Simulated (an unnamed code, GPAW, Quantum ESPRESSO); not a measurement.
**The valence band of ZnS as photoemission sees it**

Wanted: projected DOS of ZnS, weighted into photoemission and X-ray emission spectra, at several levels of theory.

Calculated with the unnamed code, Quantum ESPRESSO 7.5 and GPAW 26.7.0; DFT, PBEsol, plane-wave PAW, default files, scalar-relativistic, in the first sound run; inputs show where later runs differ.

## Step 1: Starting point

Symmetry: P6_3mc, No. 186, hexagonal system. Conventional cell: a = 3.823 Å, b = 3.823 Å, c = 12.520 Å, α = 90.00°, β = 90.00°, γ = 120.00°. Nearest to Zn lie 4 S at 2.34 to 2.35 Å. Nearest to S lie 4 Zn at 2.34 to 2.35 Å. Nearest to S lie 4 Zn at 2.34 to 2.35 Å. Farther neighbours and most contacts between anions are not listed.

As a file:

```cif
data_structure
_symmetry_space_group_name_H-M 'P6_3mc'
_symmetry_Int_Tables_number 186
_cell_length_a 3.8227
_cell_length_b 3.8227
_cell_length_c 12.5200
_cell_angle_alpha 90.000
_cell_angle_beta 90.000
_cell_angle_gamma 120.000
_cell_volume 158.44
loop_
_atom_site_label
_atom_site_type_symbol
_atom_site_symmetry_multiplicity
_atom_site_Wyckoff_symbol
_atom_site_fract_x
_atom_site_fract_y
_atom_site_fract_z
_atom_site_occupancy
Zn1 Zn 2 b 0.66667 0.33333 0.75000 1
Zn2 Zn 2 a 0.00000 0.00000 0.50000 1
S1 S 2 b 0.66667 0.33333 0.93750 1
S2 S 2 a 0.00000 0.00000 0.68750 1
```

## Step 2: The base run

First the ground state, then the DOS by atom and shell, which the cross sections turn into spectra. The DOS is taken on a denser mesh than the density.

File input.yaml:

```yaml
crystal:
  lattice:
    - [3.8227, 0.0, 0.0]
    - [-1.91135, 3.310555311, 0.0]
    - [0.0, 0.0, 12.52]
  atoms:
    - { symbol: Zn, position: [0.6666666667, 0.3333333333, 0.75] }
    - { symbol: Zn, position: [0.3333333333, 0.6666666667, 0.25] }
    - { symbol: Zn, position: [0.0, 0.0, 0.5] }
    - { symbol: Zn, position: [0.0, 0.0, 0.0] }
    - { symbol: S, position: [0.6666666667, 0.3333333333, 0.9375] }
    - { symbol: S, position: [0.3333333333, 0.6666666667, 0.4375] }
    - { symbol: S, position: [0.0, 0.0, 0.6875] }
    - { symbol: S, position: [0.0, 0.0, 0.1875] }
kpoints:
  mp_grid: { grid: [6, 6, 2] }
  band_path:
    path:
      - [[0.0, 0.0, 0.0], [0.5, 0.0, 0.0], [0.333333, 0.333333, 0.0], [0.0, 0.0, 0.0], [0.0, 0.0, 0.5], [0.5, 0.0, 0.5], [0.333333, 0.333333, 0.5], [0.0, 0.0, 0.5]]
      - [[0.5, 0.0, 0.5], [0.5, 0.0, 0.0]]
      - [[0.333333, 0.333333, 0.5], [0.333333, 0.333333, 0.0]]
    npoints: 10
scf:
  occupations: { method: fermi_dirac, width: 0.02 }
  n_extra_bands: 20
hamiltonian:
  xc: pbesol
  pseudopotentials: { kind: paw }
output:
  forces: true
  stress: true
  dos:
    projected: true
    de: 0.05
    e_range: [-36, 12]
    nscf_kmesh: { grid: [12, 12, 4] }
  fatbands: true
  write_density: true
  write_potential: true
  elf: true
  volumetric_format: npy
```

Launch:

```sh
$ dft run input.yaml --threads 4 --pin off --max-ram 12288MiB --backend cpu --events-out ev --progress --plain --runs-dir out
```

Numbers of over 12 decimals in the logs are rounded to 6 here.

What it wrote:

```text
scf.n_extra_bands = 20 over 36 filled bands (N_el = 72.0): the run solves 56 bands
Engine: dft, x86_64-unknown-linux-gnu
Pseudopotentials: kind: paw
Pseudopotential: Zn, paw, valence charge 12, recommended cutoff 420 eV (normal), Zn.paw
Pseudopotential: S, paw, valence charge 6, recommended cutoff 420 eV (normal), S.paw
Functional definition: PBEsol
  exchange = pbesol_x
  correlation = pbesol_c
Crystal: 8 atoms, lattice volume = 158.444 Å³
Basis set: ecut = 420 eV, 3077 PW (Γ), exchange–correlation on 54×54×180 points (8 copies of the dense FFT grid, shifted against one another)
Bands: 56, of which v1, the nominal top of the filled ones, is band 36 counted from 1 (35 counted from 0)
Symmetry: 12 space group operations
Space group: P63mc (ITA 186), of the structure as read, at distance tolerance 5.4e-5 Å
k-points: 14 of 72
Non-local potential: Zn, projectors of the file, l = 0: 2, l = 1: 2, l = 2: 3, l = 3: 1
Non-local potential: S, projectors of the file, l = 0: 2, l = 1: 2, l = 2: 2
PAW form: soft (Blöchl's): semilocal exchange-correlation on the pseudo side does not see the compensation charge
PAW frozen core: Zn, regenerated for the run's functional, and the local potential with it (the file was generated under x = pbe(κ = 0.804, μ = 0.219515), c = pbe(β = 0.066725))
PAW frozen core: S, regenerated for the run's functional, and the local potential with it (the file was generated under x = pbe(κ = 0.804, μ = 0.219515), c = pbe(β = 0.066725))
PAW one-centre angular grid: Zn, 590 points (default); XC on 64 Gauss nodes
PAW one-centre angular grid: S, 110 points (default); XC on 64 Gauss nodes
Initial density: superposition of atomic densities (neutral atoms: chi_scale 0, normalization atom), corrected by the library's trained network
Initial wavefunctions: pseudopotential atomic-orbital guess
Functional: x = pbesol(κ = 0.804, μ = 0.123457), c = pbesol(β = 0.046)
SCF iter   1: F=—  HF=-16669.729336 eV  |F-HF|=—  |Δ(HF+E_count)|=         —  Δρ=5.31e-3  dr2=5.32e-2  ethr=1.77e-3  ⟨swp⟩=7.4  Hψ=3836  notcnv=0  defer=55
preconditioner: auto → Resta (q_TF=auto, 2.392 Å⁻¹)  ε∞=4.8  [insulator: Δε(μ)=1.937 eV  Ē_g=12.916 eV  σ=0.020 eV  W_gap=1.00  n_scr=38 (ndim 8)  ℏωp=25.0 eV  f_vac=0.034  D(μ)=0.00/eV (n_scr^D=0)  ε∞_Penn≈4.8]
SCF iter   2: F=—  HF=-16669.714236 eV  |F-HF|=—  |Δ(HF+E_count)|=   1.51e-2  Δρ=1.93e-3  dr2=1.03e-2  ethr=7.39e-5  ⟨swp⟩=3.0  Hψ=1479  notcnv=0  defer=197
SCF iter   3: F=—  HF=-16669.712399 eV  |F-HF|=—  |Δ(HF+E_count)|=   1.84e-3  Δρ=1.46e-3  dr2=2.24e-3  ethr=1.42e-5  ⟨swp⟩=2.0  Hψ=1147  notcnv=0  defer=197
SCF iter   4: F=—  HF=-16669.711508 eV  |F-HF|=—  |Δ(HF+E_count)|=   8.92e-4  Δρ=3.80e-4  dr2=2.23e-4  ethr=3.11e-6  ⟨swp⟩=2.0  Hψ=1049  notcnv=0  defer=197
SCF iter   5: F=—  HF=-16669.711613 eV  |F-HF|=—  |Δ(HF+E_count)|=   1.06e-4  Δρ=9.32e-5  dr2=2.21e-5  ethr=3.10e-7  ⟨swp⟩=2.7  Hψ=1062  notcnv=0  defer=197
SCF iter   6: F=—  HF=-16669.711569 eV  |F-HF|=—  |Δ(HF+E_count)|=   4.39e-5  Δρ=3.91e-5  dr2=1.92e-6  ethr=3.08e-8  ⟨swp⟩=2.0  Hψ=1091  notcnv=0  defer=197
SCF iter   7: F=-16669.711572 eV  HF=-16669.711571 eV  |F-HF|=7.84e-8  |Δ(HF+E_count)|=   2.10e-6  Δρ=6.15e-6  dr2=8.06e-8  ethr=1.39e-10  ⟨swp⟩=13.0  Hψ=6005  notcnv=0
SCF 1 converged in 7 iterations: F = -16669.711572 eV  dr2 = 8.06e-8
  greatest PAW one-centre occupation: 0.983 electrons in one spin orbital (limit 2), on the Zn atom at site 3 (counted from 0), in its partial waves of l = 2
NSCF: frozen V_eff on 93 k-points
NSCF: frozen V_eff on 57 k-points
SCF converged after 7 iterations
Free energy (F): -16669.711572 eV
Harris-Foulkes:  -16669.711571 eV  (|F-HF|=7.84e-8)
Internal energy: -16669.711572 eV  (E = F + TS)
E sigma→0 (E₀):  -16669.711572 eV
Fermi energy:    6.648295 eV
--- Per-component energies (eV) ---
  E_band       = 8.117253
  E_kinetic    = 951.407151
  E_local      = -8183.524995  (includes V_loc(G=0)·N_el)
  E_nonlocal   = 2576.566119
  E_hartree    = 3414.510322
  E_xc         = -926.609476
  E_vxc        = -558.854882  (∫ρ·V_xc dr)
  E_paw        = -9501.617210  (= ΣΔE_a)
  E_vpaw       = -1606.507369  (= ΣTr[D̂ρ^β])
  E_aug_tail   = -0.001442  (compensation charges beyond the density's cutoff)
  E_ewald      = -5003.879258
  E_core_change = 3.437217  (= ΣΔE_core)
  E_smearing   = -0.000000  (= −TS)
  E_closure    = -0.000000  (closes the sum)
  Σ components = -16669.711572   (vs F -16669.711572, Δ=0.00e0)
--- Forces (eV/Å), atoms counted from 1 ---
  atom   1  Zn     0.00000000    -0.00000000     0.00643247
  atom   2  Zn     0.00000000     0.00000000     0.00643247
  atom   3  Zn     0.00000000    -0.00000000     0.02044441
  atom   4  Zn     0.00000000     0.00000000     0.02044441
  atom   5  S     -0.00000000    -0.00000000     0.01376576
  atom   6  S      0.00000000     0.00000000     0.01376576
  atom   7  S      0.00000000     0.00000000    -0.04063538
  atom   8  S      0.00000000    -0.00000000    -0.04063538
  max |Σ_I F_I| component: 1.45e-5 eV/Å
--- Stress (GPa, compression-positive) ---
       -2.151372      -0.000000       0.000000
       -0.000000      -2.151372       0.000000
        0.000000       0.000000      -2.336656
  P = ⅓ Tr σ = -2.2131 GPa (-22.131 kbar)
--- Band table (eV; the first three rows and the last of 14) ---
  k-point 0: bands = [... 32 lower, 5.1869, 5.6049, 5.6456, 5.6456, 7.6359, 8.7139, 8.9104, 9.1492, ... 16 higher]
  k-point 1: bands = [... 32 lower, 5.5009, 5.5009, 5.5009, 5.5009, 8.5115, 8.5115, 8.8368, 8.8368, ... 16 higher]
  k-point 2: bands = [... 32 lower, 4.8499, 4.8600, 5.3682, 5.4218, 8.7911, 9.6811, 9.7985, 10.1173, ... 16 higher]
  k-point 13: bands = [... 32 lower, 3.8255, 3.8255, 4.0233, 4.0233, 9.8875, 9.8875, 10.7489, 10.7489, ... 16 higher]
```

Elapsed: 31 s, on 4 threads of Intel Xeon Platinum 8488C (Sapphire Rapids), shared host; peak memory 0.91 GiB; 99 s of CPU time.

Numbers from this step:

```
free energy                                    : -16669.7116 eV
Fermi energy                                   : 6.648 eV
symmetry operations                            : 12
pressure                                       : -2.213 GPa
gap on the k-mesh                              : 1.990 eV
zero of energy                                 : valence-band maximum
share of occupied states in no projected shell : 0.0111 of the occupied states in the window
gap on the path                                : 1.990 eV
least direct gap on the path                   : 1.990 eV
valence top on path                            : 0 eV
```

The electronic bands at the labelled points (eV, zero at the valence-band maximum; v1 is the highest filled band, c1 the lowest empty one):

| point | v4 | v3 | v2 | v1 | c1 | c2 | c3 | c4 |
| --- | --- | --- | --- | --- | --- | --- | --- | --- |
| Γ | -0.46 | -0.04 | 0.00 | 0.00 | 1.99 | 3.07 | 3.27 | 3.50 |
| halfway | -1.09 | -1.08 | -0.56 | -0.45 | 3.56 | 4.02 | 4.21 | 4.70 |
| M | -1.61 | -1.59 | -1.12 | -0.88 | 3.17 | 3.22 | 3.64 | 4.22 |
| halfway | -1.86 | -1.67 | -1.41 | -1.32 | 3.78 | 3.96 | 4.76 | 5.25 |
| K | -2.32 | -1.77 | -1.77 | -1.33 | 4.39 | 4.80 | 4.80 | 5.11 |
| halfway | -1.59 | -1.36 | -0.97 | -0.64 | 4.21 | 4.52 | 4.66 | 5.02 |
| Γ | -0.46 | -0.04 | 0.00 | 0.00 | 1.99 | 3.07 | 3.27 | 3.50 |
| halfway | -0.30 | -0.30 | -0.04 | -0.04 | 2.31 | 3.10 | 3.19 | 3.39 |
| A | -0.14 | -0.14 | -0.14 | -0.14 | 2.87 | 2.87 | 3.19 | 3.19 |
| halfway | -0.86 | -0.86 | -0.65 | -0.65 | 3.72 | 3.72 | 4.30 | 4.30 |
| L | -1.52 | -1.52 | -1.11 | -1.11 | 3.56 | 3.56 | 3.89 | 3.89 |
| halfway | -1.99 | -1.99 | -1.33 | -1.33 | 4.31 | 4.31 | 4.53 | 4.53 |
| H | -1.82 | -1.82 | -1.62 | -1.62 | 4.24 | 4.24 | 5.10 | 5.10 |
| halfway | -1.26 | -1.26 | -0.77 | -0.77 | 4.12 | 4.12 | 5.08 | 5.08 |
| A | -0.14 | -0.14 | -0.14 | -0.14 | 2.87 | 2.87 | 3.19 | 3.19 |
| jump to L | -1.52 | -1.52 | -1.11 | -1.11 | 3.56 | 3.56 | 3.89 | 3.89 |
| halfway | -1.63 | -1.35 | -1.25 | -0.94 | 3.35 | 3.37 | 3.70 | 4.09 |
| M | -1.61 | -1.59 | -1.12 | -0.88 | 3.17 | 3.22 | 3.64 | 4.22 |
| jump to H | -1.82 | -1.82 | -1.62 | -1.62 | 4.24 | 4.24 | 5.10 | 5.10 |
| halfway | -2.17 | -1.69 | -1.69 | -1.48 | 4.42 | 4.42 | 4.60 | 5.61 |
| K | -2.32 | -1.77 | -1.77 | -1.33 | 4.39 | 4.80 | 4.80 | 5.11 |

Of the projections kept (Zn s, Zn d, S s, S p, not projected), the largest for each band there; the rest of the weight can lie on other orbitals:

| point | v4 | v3 | v2 | v1 | c1 | c2 | c3 | c4 |
| --- | --- | --- | --- | --- | --- | --- | --- | --- |
| Γ | S p 0.89 | S p 0.89 | S p 0.89 | S p 0.89 | Zn s 0.63 | Zn s 0.53 | Zn s 0.49 | Zn s 0.49 |
| M | S p 0.89 | S p 0.88 | S p 0.88 | S p 0.89 | not projected 0.46 | not projected 0.61 | not projected 0.48 | not projected 0.63 |
| K | S p 0.86 | S p 0.88 | S p 0.88 | S p 0.90 | not projected 0.48 | not projected 0.67 | not projected 0.67 | not projected 0.74 |
| Γ | S p 0.89 | S p 0.89 | S p 0.89 | S p 0.89 | Zn s 0.63 | Zn s 0.53 | Zn s 0.49 | Zn s 0.49 |
| A | S p 0.89 | S p 0.89 | S p 0.89 | S p 0.89 | Zn s 0.55 | Zn s 0.55 | Zn s 0.50 | Zn s 0.50 |
| L | S p 0.84 | S p 0.84 | S p 0.89 | S p 0.89 | not projected 0.56 | not projected 0.56 | not projected 0.49 | not projected 0.49 |

The DOS has structure finer than the step of the table below, so its rows give means over 1 eV, whole bins alone (the curve runs from -14.6 to 9.88 eV). Peaks (eV: height): total -11.9: 16.3, -6.2: 77.5, -5.8: 71.0; Zn 3d -6.2: 69.3, -5.8: 70.1; S 3p -6.2: 7.51, -4.7: 4.87, -1.3: 7.83, 4.8: 1.28; S 3s -11.9: 15.0; Zn 4s -4.7: 2.21, 4.2: 2.30, 4.8: 2.03, 5.4: 1.30.

* holds the states left over by the projection beside any projected weight of its own. The DOS by E, zero at the valence-band maximum; means over each step; values in states/eV/cell:

| E (eV) | total | Zn 3d | S 3p | S 3s | Zn 4s | Zn 4p* |
| --- | --- | --- | --- | --- | --- | --- |
| -14 | 0 | 0 | 0 | 0 | 0 | 0 |
| -13 | 1.36 | 0.0180 | 0.0102 | 0.976 | 0.352 | 0 |
| -12 | 6.64 | 0.287 | 0.0284 | 5.79 | 0.513 | 0.0117 |
| -11 | 0 | 0 | 0 | 0 | 0 | 0 |
| -10 | 0 | 0 | 0 | 0 | 0 | 0 |
| -9 | 0 | 0 | 0 | 0 | 0 | 0 |
| -8 | 0 | 0 | 0 | 0 | 0 | 0 |
| -7 | 0.0979 | 0.0802 | 0.0144 | 7.3e-5 | 0.00314 | 1.2e-4 |
| -6 | 39.6 | 36.5 | 2.46 | 0.130 | 0.430 | 0.0593 |
| -5 | 3.27 | 0.764 | 1.68 | 0.0827 | 0.716 | 0.0290 |
| -4 | 3.35 | 0.664 | 1.79 | 0.212 | 0.628 | 0.0523 |
| -3 | 3.91 | 0.431 | 3.01 | 0.127 | 0.206 | 0.134 |
| -2 | 6.50 | 0.543 | 5.49 | 0.0763 | 0.132 | 0.259 |
| -1 | 6.47 | 0.541 | 5.63 | 0.0268 | 0.0424 | 0.234 |
| 0 | 0.824 | 0.0761 | 0.727 | 0.00133 | 0.00162 | 0.0188 |
| 1 | 0 | 0 | 0 | 0 | 0 | 0 |
| 2 | 0.0170 | 0 | 0.00174 | 0.00517 | 0.00989 | 1.8e-4 |
| 3 | 0.607 | 0.00220 | 0.0968 | 0.0821 | 0.267 | 0.159 |
| 4 | 5.21 | 0.0178 | 0.855 | 0.289 | 1.78 | 2.27 |
| 5 | 4.85 | 0.0155 | 0.806 | 0.0944 | 1.25 | 2.68 |
| 6 | 4.89 | 0.00990 | 0.437 | 0.0301 | 0.577 | 3.83 |
| 7 | 5.73 | 0.00970 | 0.231 | 0.0134 | 0.213 | 5.26 |
| 8 | 5.19 | 0.00861 | 0.198 | 0.0147 | 0.240 | 4.73 |
| 9 | 4.14 | 0.00599 | 0.128 | 0.00787 | 0.167 | 3.83 |

This run's widths, added to any smearing of the DOS itself: Gaussian 0.6 eV, Lorentzian 0.05 eV plus 0.03 an eV of depth. The intensity by binding energy, zero at the valence-band maximum; values in % of the maximum within 13 eV:

| binding energy (eV) | 21.2 eV | 100 eV | 250 eV | 1486.7 eV | 5950 eV |
| --- | --- | --- | --- | --- | --- |
| -1 | 0.624 | 0.131 | 0.121 | 0.145 | 0.190 |
| 0 | 9.58 | 0.861 | 0.693 | 0.907 | 0.995 |
| 1 | 71.4 | 5.63 | 4.37 | 5.98 | 6.89 |
| 2 | 68.1 | 5.56 | 4.36 | 6.17 | 8.71 |
| 3 | 39.7 | 4.00 | 3.29 | 4.78 | 8.77 |
| 4 | 24.8 | 4.39 | 3.96 | 5.80 | 14.2 |
| 5 | 26.1 | 9.34 | 8.99 | 10.5 | 15.8 |
| 6 | 96.9 | 99.1 | 99.2 | 99.2 | 65.4 |
| 7 | 9.41 | 8.11 | 8.08 | 8.18 | 5.87 |
| 8 | 1.41 | 1.21 | 1.20 | 1.29 | 1.37 |
| 9 | 0.626 | 0.538 | 0.528 | 0.682 | 1.27 |
| 10 | 0.363 | 0.365 | 0.348 | 0.674 | 2.20 |
| 11 | - | 0.555 | 0.486 | 1.83 | 8.40 |
| 12 | - | 4.45 | 3.68 | 19.0 | 94.7 |
| 13 | - | 1.23 | 1.02 | 5.46 | 28.3 |
| 14 | - | 0.212 | 0.185 | 0.727 | 3.45 |

Maxima picked by a test of local sharpness, so broad peaks and shoulders can be missing; peaks within 0.45 eV of a curve's cut are left out. Valence peaks, by row:

| photon energy (eV) | binding energy (eV) | height (% of the maximum within 13 eV) | main shell | its share (%) |
| --- | --- | --- | --- | --- |
| 21.2 | 6.093 | 100 | Zn 3d | 69.91 |
| 21.2 | 4.543 | 36.81 | S 3p | 90.19 |
| 21.2 | 1.343 | 83.18 | S 3p | 97.75 |
| 100 | 12.09 | 4.634 | S 3s | 79.72 |
| 100 | 6.043 | 100 | Zn 3d | 98.31 |
| 100 | 1.343 | 6.542 | S 3p | 68.22 |
| 250 | 6.043 | 100 | Zn 3d | 98.85 |
| 250 | 1.343 | 5.076 | S 3p | 58.86 |
| 1487 | 12.14 | 19.94 | S 3s | 91.93 |
| 1487 | 6.043 | 100 | Zn 3d | 97.47 |
| 1487 | 1.393 | 7.027 | S 3p | 65.72 |
| 5950 | 12.14 | 100 | S 3s | 93.17 |
| 5950 | 6.043 | 65.88 | Zn 3d | 87.5 |
| 5950 | 4.543 | 21.38 | Zn 4s | 61.53 |

The intensity has structure finer than the step of the table below, so its rows give means over 0.5 eV, whole bins alone (the curve runs from -14.6 to 1.38 eV). Peaks (eV: height): Zn L-alpha -6.02: 99.9; S K-beta -6.22: 36.8, -1.42: 99.9; S K-beta, E along x -6.22: 36.9, -1.52: 96.5; S K-beta, E along y -6.22: 36.9, -1.52: 96.5; S K-beta, E along z -6.22: 36.7, -1.32: 108.

Shapes are the site's partial DOS without matrix elements, which overweights lines from ligand s bands. Table of intensity by emission energy less the core level's binding energy, zero at the valence-band maximum; means over each step; values in % of the unpolarised maximum:

| emission energy less the core level's binding energy (eV) | Zn L-alpha | S K-beta | S K-beta, E along x | S K-beta, E along y | S K-beta, E along z | S L2,3 |
| --- | --- | --- | --- | --- | --- | --- |
| -14.0 | 0.412 | 0.409 | 0.409 | 0.409 | 0.409 | 2.51 |
| -13.5 | 0.510 | 0.490 | 0.490 | 0.490 | 0.490 | 5.66 |
| -13.0 | 0.697 | 0.646 | 0.647 | 0.647 | 0.645 | 19.4 |
| -12.5 | 1.05 | 0.856 | 0.856 | 0.856 | 0.854 | 57.2 |
| -12.0 | 1.32 | 0.896 | 0.898 | 0.898 | 0.893 | 85.0 |
| -11.5 | 1.13 | 0.807 | 0.809 | 0.809 | 0.805 | 23.7 |
| -11.0 | 1.06 | 0.826 | 0.827 | 0.827 | 0.826 | 6.02 |
| -10.5 | 1.19 | 0.929 | 0.929 | 0.929 | 0.929 | 2.75 |
| -10.0 | 1.45 | 1.09 | 1.09 | 1.09 | 1.09 | 1.59 |
| -9.5 | 1.87 | 1.32 | 1.32 | 1.32 | 1.32 | 1.04 |
| -9.0 | 2.53 | 1.66 | 1.66 | 1.66 | 1.67 | 0.742 |
| -8.5 | 3.64 | 2.20 | 2.20 | 2.20 | 2.20 | 0.560 |
| -8.0 | 5.71 | 3.13 | 3.13 | 3.13 | 3.13 | 0.445 |
| -7.5 | 10.3 | 5.08 | 5.07 | 5.07 | 5.08 | 0.375 |
| -7.0 | 23.2 | 10.6 | 10.6 | 10.6 | 10.6 | 0.347 |
| -6.5 | 62.2 | 27.1 | 27.1 | 27.1 | 27.1 | 0.463 |
| -6.0 | 94.8 | 32.0 | 32.1 | 32.1 | 31.9 | 1.55 |
| -5.5 | 57.4 | 21.9 | 21.8 | 21.8 | 22.3 | 2.84 |
| -5.0 | 22.8 | 30.7 | 30.5 | 30.5 | 31.2 | 1.38 |
| -4.5 | 12.2 | 41.5 | 41.4 | 41.4 | 41.9 | 3.13 |
| -4.0 | 7.73 | 36.4 | 36.5 | 36.5 | 36.1 | 3.32 |
| -3.5 | 5.33 | 37.8 | 38.2 | 38.2 | 37.1 | 2.54 |
| -3.0 | 4.29 | 55.4 | 54.9 | 54.9 | 56.2 | 2.12 |
| -2.5 | 3.80 | 74.3 | 74.6 | 74.6 | 73.7 | 1.77 |
| -2.0 | 3.49 | 88.0 | 90.7 | 90.7 | 82.6 | 1.28 |
| -1.5 | 3.32 | 98.0 | 95.9 | 95.9 | 102 | 0.917 |
| -1.0 | 2.83 | 85.7 | 84.0 | 84.0 | 89.1 | 0.485 |
| -0.5 | 1.94 | 51.2 | 51.9 | 51.9 | 49.8 | 0.233 |
| 0.0 | 1.17 | 22.4 | 23.0 | 23.0 | 21.3 | 0.0830 |
| 0.5 | 0.767 | 9.34 | 9.48 | 9.48 | 9.06 | 0.0633 |
| 1.0 | 0.590 | 5.29 | 5.33 | 5.33 | 5.21 | 0.0552 |

Table of broadened DOS, unweighted empty DOS by E, zero at the valence-band maximum; read off at these points:

| E (eV) | broadened DOS, unweighted empty DOS (states/eV/cell) |
| --- | --- |
| 1.50 | 2.0e-4 |
| 2.00 | 0.0127 |
| 2.50 | 0.0976 |
| 3.00 | 0.503 |
| 3.50 | 2.70 |
| 4.00 | 5.32 |
| 4.23 | 5.72 |
| 4.50 | 5.23 |
| 5.00 | 4.74 |
| 5.50 | 4.62 |
| 6.00 | 4.64 |
| 6.50 | 5.45 |
| 7.00 | 6.20 |
| 7.13 | 6.37 |
| 7.50 | 5.60 |
| 8.00 | 5.32 |
| 8.50 | 4.62 |
| 9.00 | 4.24 |

Valence density in the ac plane at fractional y = 0.000, with atoms of Zn and S within 0.2 Å of it. It is the smooth field of the valence electrons, not physical close to the nuclei.

Values in e/Å³, 24 rows by 14 columns, each cell a mean:
```
14  7  1  0  0  0  0  0  0  0  0  1  2  9
 1  0  0  0  0  0  0  0  0  0  0  0  0  1
 0  0  0  0  0  0  0  0  0  0  0  0  0  0
 0  0  0  0  0  0  0  0  0  0  0  0  0  0
 0  0  0  0  0  0  0  0  0  0  0  0  0  0
 1  1  0  0  0  0  0  0  0  0  0  0  0  1
 1  1  1  1  0  0  0  0  0  0  0  1  1  1
 0  1  1  1  0  0  0  0  0  0  0  1  1  1
 1  1  1  0  0  0  0  0  0  0  0  1  1  1
 1  0  0  0  0  0  0  0  0  0  0  0  0  1
 2  1  1  0  0  0  0  0  0  0  0  0  1  1
28 12  2  1  0  0  0  0  0  0  0  1  4 17
15  7  1  0  0  0  0  0  0  0  0  1  2  9
 1  0  0  0  0  0  0  0  0  0  0  0  0  0
 0  0  0  0  0  0  0  0  0  0  0  0  0  0
 0  0  0  0  0  0  0  0  0  0  0  0  0  0
 0  0  0  0  0  0  0  0  0  0  0  0  0  0
 1  1  0  0  0  0  0  0  0  0  0  0  0  1
 1  1  1  1  0  0  0  0  0  0  0  1  1  1
 0  1  1  1  0  0  0  0  0  0  0  1  1  1
 1  1  1  0  0  0  0  0  0  0  0  1  1  1
 1  0  0  0  0  0  0  0  0  0  0  0  0  1
 2  1  1  0  0  0  0  0  0  0  0  0  1  2
28 13  2  1  0  0  0  0  0  0  0  1  4 17
```
Columns run along a (3.8 Å), rows up along c (12.5 Å). Atoms in or near the plane, at fractional coordinates: Zn at (0.00, 0.50), Zn at (0.00, 0.00), S at (0.00, 0.69), S at (0.00, 0.19).

Electrostatic potential energy in the ac plane at fractional y = 0.000, with atoms of Zn and S within 0.2 Å of it. With pseudopotentials it is smooth inside the atoms' cores, unlike the true potential.

Ten even steps from '_' (-34 eV) to '@' (10 eV), each cell a mean:
```
____--**%%@@@@@@@@@@%%++::__
++**##%%@@@@@@%%@@@@@@%%##**
@@@@@@@@@@@@@@@@@@@@@@@@@@@@
@@@@@@@@@@@@@@@@@@@@@@@@@@@@
@@@@@@@@@@@@@@@@@@@@@@@@@@@@
**##%%@@@@@@%%%%%%@@@@@@%%##
....--##%%@@@@%%@@@@%%**::..
::__..**%%@@@@@@@@@@%%==__..
::--++%%@@@@@@@@@@@@@@##==::
##%%%%@@@@@@@@@@@@@@@@@@%%%%
--==**%%@@@@@@@@@@@@@@##++--
____::++%%@@@@@@@@@@%%==..__
____--**%%@@@@@@@@@@%%++::__
++**%%@@@@@@@@%%@@@@@@%%##**
@@@@@@@@@@@@@@@@@@@@@@@@@@@@
@@@@@@@@@@@@@@@@@@@@@@@@@@@@
@@@@@@@@@@@@@@@@@@@@@@@@@@@@
**##%%@@@@@@%%%%%%@@@@@@%%##
....--##%%@@@@%%@@@@%%**::..
::__..**%%@@@@@@@@@@%%==__..
::--++%%@@@@@@@@@@@@@@##==::
##%%%%@@@@@@@@@@@@@@@@@@%%%%
----**%%@@@@@@@@@@@@@@##++--
____::**%%@@@@@@@@@@%%==..__
```
Columns run along a (3.8 Å; values clipped at the 3rd and 97th percentile), rows up along c (12.5 Å). Atoms in or near the plane, at fractional coordinates: Zn at (0.00, 0.50), Zn at (0.00, 0.00), S at (0.00, 0.69), S at (0.00, 0.19).

(Continued in part 2 of 7.)

[Logs are printed without paths, hosts, clocks, repeated set-up lines and the standing remarks that a program may print on its own settings, such as how far it seeks lower states.]

[Hosts, paths, dates, database ids (printed as entryN), source tags and the programs' standing remarks are cut or masked in the printed files.]

[Maps of the electrostatic potential energy from the unnamed code leave out the sawtooth potential of an applied field or a dipole correction, so their vacuum need not be flat; work functions include it.]

[Peak lists hold at most the 14 tallest peaks of each spectrum; further lines can be left out.]
